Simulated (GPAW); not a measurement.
# CaO (Lime): convergence and level of theory in optics

How far do the settings move the optical read-outs of CaO (Lime)?

Main program and level: GPAW 26.7.0; DFT, PBE, plane-wave PAW (GPAW data sets), scalar-relativistic, RPA, optical limit.

## Step 1: The structure

The structure is cubic, space group Fm-3m (No. 225). Conventional cell: a = 4.813 Å, b = 4.813 Å, c = 4.813 Å, α = 90.00°, β = 90.00°, γ = 90.00°. Ca has 6 O at 2.41 Å nearest. O has 6 Ca at 2.41 Å nearest. Farther neighbours and most contacts between anions are not listed.

As a file:

```cif
data_structure
_symmetry_space_group_name_H-M 'Fm-3m'
_symmetry_Int_Tables_number 225
_cell_length_a 4.8130
_cell_length_b 4.8130
_cell_length_c 4.8130
_cell_angle_alpha 90.000
_cell_angle_beta 90.000
_cell_angle_gamma 90.000
_cell_volume 111.49
loop_
_atom_site_label
_atom_site_type_symbol
_atom_site_symmetry_multiplicity
_atom_site_Wyckoff_symbol
_atom_site_fract_x
_atom_site_fract_y
_atom_site_fract_z
_atom_site_occupancy
Ca1 Ca 4 a 0.00000 0.00000 0.00000 1
O1 O 4 b 0.50000 0.00000 0.00000 1
```

## Step 2: Ground state

First the ground state: is it a metal or has it a gap?

This step: DFT, PBE, plane-wave PAW (GPAW data sets), scalar-relativistic, ground state (GPAW 26.7.0).

gs.py reads:

```python
from ase import Atoms
from ase.dft.bandgap import bandgap
from gpaw import GPAW, PW, FermiDirac

atoms = Atoms(['Ca', 'O'],
              cell=[[0.000000000000, 2.406500000000, 2.406500000000],
                    [2.406500000000, 0.000000000000, 2.406500000000],
                    [2.406500000000, 2.406500000000, 0.000000000000]],
              scaled_positions=[[0.000000000000, 0.000000000000, 0.000000000000],
                                [0.500000000000, 0.500000000000, 0.500000000000]],
              pbc=[True, True, True])
atoms.calc = GPAW(mode=PW(500), xc='PBE', kpts={'size': (8, 8, 8), 'gamma': True},
                  occupations=FermiDirac(0.05), maxiter=150, txt='gs.txt')
print('energy (eV)', atoms.get_potential_energy())
print('Fermi level (eV)', atoms.calc.get_fermi_level())
print('valence electrons', atoms.calc.get_number_of_electrons())
print('gap (eV)', bandgap(atoms.calc, output=None)[0])
print('direct gap (eV)', bandgap(atoms.calc, direct=True, output=None)[0])
atoms.calc.write('gs.gpw')
```

Command:

```bash
$ OMP_NUM_THREADS=1 python gs.py
```

Numbers of over 12 decimals in the logs are rounded to 6 here.

What it wrote:

```text
__  _  _
 | _ |_)|_||  |
 |__||  | ||/\| - 26.7.0

Versions:
  Python: 3.12.14
  ASE:    3.29.0
  Numpy:  2.5.5
  Scipy:  1.18.1
  Libxc:  7.0.0

Input parameters:
  mode=PW(ecut=500.0),
  kpts=MonkhorstPack(size=(8, 8, 8), gamma=True),
  maxiter=150,
  occupations=Occupations(name='fermi-dirac', width=0.05, fixmagmom=False),
  xc=XC(name='PBE')

Diagonalizing LCAO Hamiltonian
Converting LCAO to pw mode

[...]
|          7 |         4.745 |     2.000 |
|          8 |         9.434 |     0.000 |

Gap: 3.694 eV
Transition (v -> c):
  (s=0, k=0, n=7, [0.00, 0.00, 0.00]) -> (s=0, k=24, n=8, [0.50, 0.50, 0.00])
Direct/indirect transitions are different
Direct gap: 4.069 eV
Transition at: (s=0, k=24, n=7, [0.50, 0.50, 0.00])

--- standard output ---
energy (eV) -12.683253
Fermi level (eV) 5.871160
valence electrons 16.0
gap (eV) 3.693973
direct gap (eV) 4.069350
[key lines of the parts left out:]
Converged in 10 steps
Free energy:     -12.683253
dipole moment: (-15.858393, -15.858393, -15.858393)  # |e|*Ang
```

Wall time 4.9 s (1 thread of Arm Neoverse V2, shared host); peak memory 0.12 GiB.

This step gave:

* energy: -12.68 eV
* Fermi energy: 5.871 eV
* gap on the k-mesh: 3.694 eV
* direct gap on the mesh: 4.069 eV
* electrons: 16

There is a gap, 3.69 eV on this mesh (points off the mesh can give less), so no carriers' term is needed.

## Step 3: Bands for the response

At the fixed density, many empty bands are solved on the mesh of the response, since the spectrum sums over them.

This step: DFT, PBE, plane-wave PAW (GPAW data sets), scalar-relativistic, bands at fixed density (GPAW 26.7.0).

nscf.py reads:

```python
from ase.dft.bandgap import bandgap
from gpaw import GPAW, FermiDirac

calc = GPAW('gs.gpw').fixed_density(kpts={'size': (12, 12, 12), 'gamma': True}, nbands=30, convergence={'bands': 24},
                                    occupations=FermiDirac(0.001), txt='nscf.txt')
print('gap (eV)', bandgap(calc, output=None)[0])
print('direct gap (eV)', bandgap(calc, direct=True, output=None)[0])
print('top band over the Fermi level (eV)', min(calc.get_eigenvalues(kpt=k)[23] for k in range(len(calc.get_ibz_k_points()))) - calc.get_fermi_level())
calc.write('full.gpw', mode='all')
```

Command:

```bash
$ OMP_NUM_THREADS=1 python nscf.py
```

What it wrote:

```text
Diagonalizing LCAO Hamiltonian
Converting LCAO to pw mode
convergence criteria:
- Maximum integral of absolute [eigenst]ate change: 4e-08 eV^2 / valence electron
maximum number of iterations: 150

SCF iterations
|iter     |      energy | eigst |  dens |
|iter:   1||             | +3.34 |       |
|iter:   2||             | +1.33 |       |
|iter:   3||             | -1.29 |       |
|iter:   4||             | -2.99 |       |
|iter:   5||             | -5.07 |       |
|iter:   6||             | -6.56 |       |
|iter:   7||             | -7.71c|       |
SCF steps: 7
  __  _  _
 | _ |_)|_||  |
 |__||  | ||/\| - 26.7.0

Versions:
  Python: 3.12.14
  ASE:    3.29.0
  Numpy:  2.5.5
  Scipy:  1.18.1
  Libxc:  7.0.0

Input parameters:
  mode=PW(ecut=500.0),
  convergence={'bands': 24},
  gpts=array([18, 18, 18]),
  kpts=MonkhorstPack(size=(12, 12, 12), gamma=True),
  maxiter=150,
  nbands=30,
  occupations=Occupations(name='fermi-dirac', width=0.001, fixmagmom=False),
  parallel={},
  xc=XC(name='PBE')

--- standard output ---
gap (eV) 3.693897
direct gap (eV) 4.069274
top band over the Fermi level (eV) 26.859134
```

The job ended after 20 s (1 thread; peak memory 0.16 GiB).

## Step 4: Dielectric function, RPA

Transitions between filled and empty bands, summed over the zone, give the optical response, so mesh, band count and broadening shape it.

The induced potential is part of this response.

This step: DFT, PBE, plane-wave PAW (GPAW data sets), scalar-relativistic, RPA, optical limit (GPAW 26.7.0).

df.py reads:

```python
from gpaw.response.df import DielectricFunction

df = DielectricFunction('full.gpw', frequencies={'type': 'nonlinear', 'domega0': 0.03, 'omega2': 8},
                        ecut=60,
                        eta=0.15,
                        nbands=24,
                        txt='df.txt')
for direction in ['x']:
    df.get_dielectric_function(xc='RPA', direction=direction, filename=f'df_{direction}.csv')
```

Command:

```bash
$ OMP_NUM_THREADS=1 python df.py
```

What it wrote:

```text
Using integrator: PointIntegrator
NonLinearFrequencyDescriptor(from 0.000 to 71.584 eV, 508 points)
Nonperiodic BCs:  [False False False]
Using integrator: PointIntegrator
NonLinearFrequencyDescriptor(from 0.000 to 71.584 eV, 508 points)
Nonperiodic BCs:  [False False False]

Calculating chi0 body with:
    Ground state adapter containing:
    Number of spins: 1
    Number of kpoints: 1728
    Number of irreducible kpoints: 72
    Number of completely occupied states: 8
    Number of partially occupied states: 8

    Linear response parametrization:
    q_c: [0.0, 0.0, 0.0]
[...]
Calculating chi0 optical extensions with:
    Ground state adapter containing:
    Number of spins: 1
    Number of kpoints: 1728
    Number of irreducible kpoints: 72
    Number of completely occupied states: 8
    Number of partially occupied states: 8

    Linear response parametrization:
    Number of frequency points: 508
    Planewave cutoff: 60.0
    Number of bands: 24
    Number of planewaves: 27
    Broadening (eta): 0.15
Integrating chi0 head and wings.

Symmetries of q_c:
    Direct symmetries (Uq -> q): 48
    Indirect symmetries (TUq -> q): 0
In total 48 allowed symmetries.

72 groups of equivalent kpoints. 95.833333% reduction.

Integral kind: spectral function wings
```

Elapsed: 5.1 s, on 1 thread; peak memory 0.21 GiB.

Read-outs, printed or worked out from the files:

| Item | Value |
| --- | --- |
| electronic dielectric constant ε∞, mean over x, y and z (by symmetry where fewer were run) | 3.603 |
| main peak of Im epsilon, first axis | 9.452 eV |
| centre of weight of the strongest loss peak in the window | 12.22 eV |

Values under the direct gap are tails of Lorentzian lines. The Im ε, E ∥ x by photon energy; read off at these points:

photon energy (eV), Im ε, E ∥ x and a bar:
```
      0.0       0.00 
      0.5       0.01 
      1.0       0.01 
      1.5       0.02 
      2.0       0.03 
      2.5       0.05 
      3.0       0.07 
      3.5       0.12 #
      4.0       0.39 ##
      4.5       1.27 ######
      5.0       1.98 ##########
      5.5       2.42 ############
      6.0       2.82 ##############
      6.5       3.05 ###############
      7.0       2.99 ###############
      7.5       3.55 #################
      8.0       4.64 #######################
      8.5       5.24 ##########################
      9.0       4.61 #######################
      9.5       6.12 ##############################
     10.0       3.89 ###################
     10.5       2.54 ############
     11.0       1.57 ########
     11.5       0.66 ###
     12.0       0.59 ###
     12.5       0.37 ##
     13.0       0.50 ##
     13.5       0.33 ##
     14.0       0.47 ##
     14.5       0.65 ###
     15.0       1.45 #######
     15.5       1.23 ######
     16.0       1.04 #####
     16.5       1.06 #####
     17.0       0.89 ####
     17.5       0.82 ####
     18.0       0.67 ###
     18.5       1.01 #####
     19.0       0.94 #####
     19.5       0.77 ####
     20.0       0.60 ###
     20.5       0.48 ##
     21.0       0.51 ##
     21.5       0.35 ##
```

## Step 5: ALDA kernel

ALDA on top of RPA lets exchange and correlation respond too.

This step: DFT, PBE, plane-wave PAW (GPAW data sets), scalar-relativistic, linear-response TDDFT with the ALDA kernel, optical limit (GPAW 26.7.0).

df.py: that of step 4 with these lines changed.

```diff
@@ -8,2 +8,2 @@
 for direction in ['x']:
-    df.get_dielectric_function(xc='RPA', direction=direction, filename=f'df_{direction}.csv')
+    df.get_dielectric_function(xc='ALDA', direction=direction, filename=f'df_{direction}.csv')
```

Command:

```bash
$ OMP_NUM_THREADS=1 python df.py
```

What it wrote:

```text
Using integrator: PointIntegrator
NonLinearFrequencyDescriptor(from 0.000 to 71.584 eV, 508 points)
Nonperiodic BCs:  [False False False]
Using integrator: PointIntegrator
NonLinearFrequencyDescriptor(from 0.000 to 71.584 eV, 508 points)
Nonperiodic BCs:  [False False False]

Calculating chi0 body with:
    Ground state adapter containing:
    Number of spins: 1
    Number of kpoints: 1728
    Number of irreducible kpoints: 72
    Number of completely occupied states: 8
    Number of partially occupied states: 8

    Linear response parametrization:
    q_c: [0.0, 0.0, 0.0]
[...]
Calculating chi0 optical extensions with:
    Ground state adapter containing:
    Number of spins: 1
    Number of kpoints: 1728
    Number of irreducible kpoints: 72
    Number of completely occupied states: 8
    Number of partially occupied states: 8

    Linear response parametrization:
    Number of frequency points: 508
    Planewave cutoff: 60.0
    Number of bands: 24
    Number of planewaves: 27
    Broadening (eta): 0.15
Integrating chi0 head and wings.

Symmetries of q_c:
    Direct symmetries (Uq -> q): 48
    Indirect symmetries (TUq -> q): 0
In total 48 allowed symmetries.

72 groups of equivalent kpoints. 95.833333% reduction.

Integral kind: spectral function wings
```

It took 5.5 s on 1 thread; peak memory 0.39 GiB.

This step gave:

| Quantity | Value |
| --- | --- |
| electronic dielectric constant ε∞, mean over x, y and z (by symmetry where fewer were run) | 3.687 |
| main peak of Im epsilon, first axis | 9.450 eV |
| centre of weight of the strongest loss peak in the window | 12.16 eV |

The runs together. Im ε against photon energy; read off at these points:

| photon energy (eV) | base run | ALDA kernel |
| --- | --- | --- |
| 0.0 | 0 | 0 |
| 0.5 | 0.00645 | 0.00674 |
| 1.0 | 0.0134 | 0.0140 |
| 1.5 | 0.0216 | 0.0226 |
| 2.0 | 0.0321 | 0.0336 |
| 2.5 | 0.0468 | 0.0493 |
| 3.0 | 0.0710 | 0.0752 |
| 3.5 | 0.123 | 0.131 |
| 4.0 | 0.387 | 0.420 |
| 4.5 | 1.27 | 1.39 |
| 5.0 | 1.98 | 2.16 |
| 5.5 | 2.42 | 2.62 |
| 6.0 | 2.82 | 3.00 |
| 6.5 | 3.05 | 3.17 |
| 7.0 | 2.99 | 3.05 |
| 7.5 | 3.55 | 3.54 |
| 8.0 | 4.64 | 4.61 |
| 8.5 | 5.24 | 5.04 |
| 9.0 | 4.61 | 4.59 |
| 9.5 | 6.12 | 6.10 |
| 10.0 | 3.89 | 3.95 |
| 10.5 | 2.54 | 2.66 |
| 11.0 | 1.57 | 1.58 |
| 11.5 | 0.664 | 0.668 |
| 12.0 | 0.587 | 0.589 |
| 12.5 | 0.369 | 0.379 |
| 13.0 | 0.497 | 0.514 |
| 13.5 | 0.328 | 0.347 |
| 14.0 | 0.470 | 0.494 |
| 14.5 | 0.650 | 0.701 |
| 15.0 | 1.45 | 1.56 |
| 15.5 | 1.23 | 1.27 |
| 16.0 | 1.04 | 1.07 |
| 16.5 | 1.06 | 1.11 |
| 17.0 | 0.893 | 0.935 |
| 17.5 | 0.819 | 0.867 |
| 18.0 | 0.673 | 0.720 |
| 18.5 | 1.01 | 1.10 |
| 19.0 | 0.942 | 0.939 |
| 19.5 | 0.773 | 0.781 |
| 20.0 | 0.602 | 0.590 |
| 20.5 | 0.478 | 0.491 |
| 21.0 | 0.507 | 0.531 |
| 21.5 | 0.354 | 0.383 |

ε∞ goes from 3.60 to 3.69, the main peak stays at 9.45 eV and the centre of weight of the strongest loss peak stays at 12.2 eV, at about the same cost with the bands' step included (this step alone took 5.5 s, against 5.1 s).

## Step 6: Summary of results

| Quantity | Value |
| --- | --- |
| electronic dielectric constant ε∞, mean over x, y and z (by symmetry where fewer were run) (RPA) | 3.60 |
| main peak of Im epsilon, first axis | 9.45 eV |
| centre of weight of the strongest loss peak in the window, first axis | 12.2 eV |

**Reading.** ε∞ moves in “ALDA kernel” (+2 %). On the mesh the gap is 3.69 eV and the least direct gap 4.07 eV, so on this mesh the band edges lie at different points. In the base spectrum excitons and phonon-assisted transitions are missing; PBE gaps are as a rule too small, which pulls the onset down and ε∞ up. The sum runs over mesh points, so small or evenly spaced maxima can still be ripples of the mesh. In this version of GPAW the matrix elements of the optical limit are incomplete, which can lower ε − 1 by up to a tenth where first-row anions or d states rule, and shift it by more in d metals.

[Machine, clock and banner lines and Python warnings are left out of the logs.]

[Logs are printed without paths, hosts, clocks, repeated set-up lines and the standing remarks that a program may print on its own settings, such as how far it seeks lower states.]

[Hosts, paths, dates, database ids (printed as entryN), source tags and the programs' standing remarks are cut or masked in the printed files.]
